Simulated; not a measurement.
# Straining Ta2O5 (Pbam): density functionals against G0W0, part 5 of 5

Does the cheap functional get the change of gap under strain right for Ta2O5 (Pbam)?

A semilocal functional, HSE06 and G0W0, plane waves, PAW. Known limits of the many-body steps: not at the basis limit; no spin-orbit coupling; coarse k mesh.

So far. Step 22 (Biaxial in xy +1.5 %: HSE06): The gap stands +1.58 eV against LDA. Step 24 (Uniaxial along x +0.5 %: LDA): The gap is indirect, with the least direct gap 0.38 eV higher.

### Step 25. Uniaxial along x +0.5 %: G0W0

This step: G0W0 on LDA, plane waves, PAW; PAW set soft_1.

Contents of input.yaml:

```yaml
crystal:
  lattice:
    - [6.028256325, 0.0, 0.0]
    - [0.0, 10.407003, 0.0]
    - [0.0, 0.0, 3.681883]
  atoms:
    - { symbol: Ta, position: [0.1926952148, 0.8564169957, 0.5] }
    - { symbol: Ta, position: [0.8073047852, 0.1435830043, 0.5] }
    - { symbol: Ta, position: [0.6926952148, 0.6435830043, 0.5] }
    - { symbol: Ta, position: [0.3073047852, 0.3564169957, 0.5] }
    - { symbol: O, position: [0.2601193081, 0.8899030696, 0.0] }
    - { symbol: O, position: [0.7398806919, 0.1100969304, 0.0] }
    - { symbol: O, position: [0.7601193081, 0.6100969304, 0.0] }
    - { symbol: O, position: [0.2398806919, 0.3899030696, 0.0] }
    - { symbol: O, position: [0.4972351829, 0.775542249, 0.5] }
    - { symbol: O, position: [0.5027648171, 0.224457751, 0.5] }
    - { symbol: O, position: [-0.0027648171, 0.724457751, 0.5] }
    - { symbol: O, position: [1.0027648171, 0.275542249, 0.5] }
    - { symbol: O, position: [0.0, 0.0, 0.5] }
    - { symbol: O, position: [0.5, 0.5, 0.5] }
kpoints:
  mp_grid: { grid: [2, 2, 4] }
hamiltonian:
  xc: lda
  pseudopotentials: { kind: paw, paw: { folder: soft_1 }, xc_functional: pbe }
scf:
  occupations: { method: fixed }
gw:
  n_empty_bands: 864
  ecut_chi: 140
  qp_bands: [v4, c4]
  qp_kpoints: band_edges
  screening: { model: contour_deformation }
```

On the command line:

```sh
$ dft run input.yaml --threads 2 --pin off --max-ram 92160MiB --backend cuda --events-out ev --progress --plain --runs-dir out --devices 1 --max-vram 13GiB
```

Numbers of over 12 decimals in the logs are rounded to 6 here.

Output:

```text
GPUs: using 1 of 1 available (devices: 1).
[...]
GPU FFT provider: cuFFT
GPU libraries: cuBLAS 13.8.2, cuFFT 12.4.0, cuSOLVER 12.3.4
Crystal: 14 atoms, lattice volume = 230.987 Å³
Basis set: ecut = 420 eV, 4515 PW (Γ)
Bands: 70, of which v1, the nominal top of the filled ones, is band 56 counted from 1 (55 counted from 0)
Symmetry: 8 space group operations
[...]
k-points: 12 of 16
[...]
0    60      8.4229   -12.7987    -4.4247   -18.5036  0.7936     9.7265     9.7030  root
[...]
11    57      8.8250   -14.0728    -4.7750   -20.2394  0.7799    10.2493    10.2166  root
    11    58      8.8250   -14.0728    -4.7750   -20.2394  0.7799    10.2493    10.2166  root
    11    59      9.4263   -14.7986    -4.5730   -20.7352  0.7652    10.8246    10.7900  root
    11    60      9.4263   -14.7986    -4.5730   -20.7352  0.7652    10.8246    10.7900  root
[key lines of the parts left out:]
SCF converged after 11 iterations
Free energy (F): -44299.050110 eV
Fermi energy:    4.479928 eV
```

The job ended after 48 s (1 × NVIDIA H100 80GB HBM3 (shared by 6 runs) with 2 threads of AMD EPYC 7R13 (Zen 3), shared host; peak memory 3.2 GiB; 82 s of CPU time).

This step gave:

```yaml
bands_summed: 920
rpa_eps_infinity_on_this_mesh_eigenvalues: 3.640, 3.672, 4.719
plane_waves_in_the_screening_matrix: 885
g0w0_gap_on_the_mesh: 4.508 eV
k_of_the_valence_top: 0, 0, -0.5
k_of_the_conduction_bottom: 0, 0, 0
starting_gap_on_the_mesh: 2.766 eV
least_direct_g0w0_gap_on_the_computed_points: 4.898 eV
```

The gap on the mesh goes from 2.77 eV to 4.51 eV, a correction of +1.74 eV. Between the two edge states, bare exchange in place of the xc potential would open the gap by 10.65 eV, and correlation takes back 8.91 eV.

### Step 26. Uniaxial along x +0.5 %: HSE06

This step: DFT, HSE06, plane waves, PAW; PAW set soft_1.

Edit input.yaml of step 25 so:

```diff
@@ -22,12 +22,21 @@
   mp_grid: { grid: [2, 2, 4] }
+  band_path:
+    path:
+      - [0.0, 0.0, 0.0]
+      - [0.5, 0.0, 0.0]
+      - [0.5, 0.5, 0.0]
+      - [0.0, 0.5, 0.0]
+      - [0.0, 0.0, 0.5]
+      - [0.5, 0.0, 0.5]
+      - [0.5, 0.5, 0.5]
+      - [0.0, 0.5, 0.5]
+      - [0.1, 0.0, 0.5]
+    npoints: 1
 hamiltonian:
-  xc: lda
-  pseudopotentials: { kind: paw, paw: { folder: soft_1 }, xc_functional: pbe }
+  xc: hse06
+  pseudopotentials: { kind: paw, paw: { folder: soft_1 } }
 scf:
   occupations: { method: fixed }
-gw:
-  n_empty_bands: 864
-  ecut_chi: 140
-  qp_bands: [v4, c4]
-  qp_kpoints: band_edges
-  screening: { model: contour_deformation }
+  n_extra_bands: 8
+output:
+  eigenvalues: true
```

Output:

```text
[...]
GPUs: using 1 of 1 available (devices: 1).
[...]
GPU FFT provider: cuFFT
GPU libraries: cuBLAS 13.8.2, cuFFT 12.4.0, cuSOLVER 12.3.4
Crystal: 14 atoms, lattice volume = 230.987 Å³
Basis set: ecut = 420 eV, 4515 PW (Γ)
Bands: 64, of which v1, the nominal top of the filled ones, is band 56 counted from 1 (55 counted from 0)
Symmetry: 8 space group operations
[...]
k-points: 12 of 16
[...]
E sigma→0 (E₀):  -45421.326398 eV
Fermi energy:    3.801214 eV
[...]
--- Band table (eV; the first three rows and the last of 12) ---
  k-point 0: bands = [... 52 lower, 2.6047, 2.8257, 2.9206, 2.9630, 8.1506, 8.6585, 8.7421, 9.3674, ... 4 higher]
  k-point 1: bands = [... 52 lower, 2.7996, 2.8098, 3.3548, 3.4393, 8.6991, 9.0937, 9.3121, 9.3414, ... 4 higher]
  k-point 2: bands = [... 52 lower, 2.8046, 3.0663, 3.7220, 3.8012, 8.5503, 8.9836, 9.7068, 10.1596, ... 4 higher]
  k-point 11: bands = [... 52 lower, 2.8283, 2.8283, 3.7725, 3.7725, 9.8183, 9.8183, 10.4380, 10.4380, ... 4 higher]
[key lines of the parts left out:]
Free energy (F): -45421.326398 eV
```

The job ended after 38 s (1 × NVIDIA H100 80GB HBM3 (shared by 6 runs) with 2 threads; peak memory 1.5 GiB).

This step gave:

| Item | Value |
| --- | --- |
| gap | 4.349 eV |
| valence top at | k = (0.100, 0.000, 0.500) |
| conduction bottom at | Γ |
| least direct gap | 4.749 eV |

The gap stands +1.58 eV against LDA.

### Step 27. Gaps under strain

Gaps in eV; G0W0 is the start's gap plus the shift on one mesh and one count of bands for all cells.

| strain | LDA | G0W0@LDA | HSE06 | change, LDA | change, G0W0@LDA | change, HSE06 |
| --- | --- | --- | --- | --- | --- | --- |
| unstrained | 2.77 | 4.51 | 4.35 | - | - | - |
| hydrostatic +0.5 % | 2.72 | 4.46 | 4.30 | −0.051 | −0.045 | −0.052 |
| hydrostatic -3.0 % | 2.93 | 4.58 | 4.53 | +0.161 | +0.069 | +0.181 |
| uniaxial along z -4.0 % | 3.14 | 4.89 | 4.74 | +0.371 | +0.382 | +0.387 |
| biaxial in xy +1.5 % | 2.77 | 4.53 | 4.35 | −0.001 | +0.018 | −0.0003 |
| uniaxial along x +0.5 % | 2.77 | 4.51 | 4.35 | −0.004 | +0.001 | −0.003 |

### Step 28. What came out

* unstrained: LDA 2.77, G0W0@LDA 4.51, HSE06 4.35 eV
* hydrostatic +0.5 %: LDA 2.72, G0W0@LDA 4.46, HSE06 4.30 eV
* hydrostatic -3.0 %: LDA 2.93, G0W0@LDA 4.58, HSE06 4.53 eV
* uniaxial along z -4.0 %: LDA 3.14, G0W0@LDA 4.89, HSE06 4.74 eV
* biaxial in xy +1.5 %: LDA 2.77, G0W0@LDA 4.53, HSE06 4.35 eV
* uniaxial along x +0.5 %: LDA 2.77, G0W0@LDA 4.51, HSE06 4.35 eV

What this shows: Hydrostatic +0.5 %: the G0W0@LDA gap changes by −0.04 eV. Hydrostatic -3.0 %: the G0W0@LDA gap changes by +0.07 eV. Uniaxial along z -4.0 %: the G0W0@LDA gap changes by +0.38 eV. Biaxial in xy +1.5 %: the G0W0@LDA gap changes by under 0.03 eV, which these settings can't resolve. The slope for hydrostatic strain is −0.033 eV for each per cent, between hydrostatic -3.0 % and hydrostatic +0.5 %. The slope for uniaxial z strain is −0.095 eV for each per cent, between uniaxial along z -4.0 % and unstrained. LDA misses the unstrained G0W0@LDA gap by −1.74 eV but its changes by 0.092 eV at most. HSE06 misses the unstrained G0W0@LDA gap by −0.16 eV but its changes by 0.112 eV at most. Levels are read on the mesh, at the zone's corners and at the band edges found on the unstrained path, so a valley that moves off them is missed. The count of screening plane waves jumps between cells, which leaves noise of a few hundredths of an eV in G0W0. The 2×2×4 mesh is coarse for this cell (its supercell is 12 Å along the shortest edge). The RPA ε∞ on it, from the LDA start, is 3.66, 3.70 and 4.73; such meshes misread the long-range screening, most where the gap is narrow. The many-body steps are scalar-relativistic: spin-orbit coupling is not in them.

[Paths, hosts, dates, memory and timing lines, banners, echoed tables and standing remarks are left out of the program output.]

[Logs are printed without paths, hosts, clocks, repeated set-up lines and the standing remarks that a program may print on its own settings, such as how far it seeks lower states.]

[Runs of the session that timed out or met a known fault of the program may be left out.]

[Cells called generated may have been cut or substituted from an entry of the Crystallography Open Database or the Materials Project.]

[Hosts, paths, dates, database ids (printed as entryN), source tags and the programs' standing remarks are cut or masked in the printed files.]
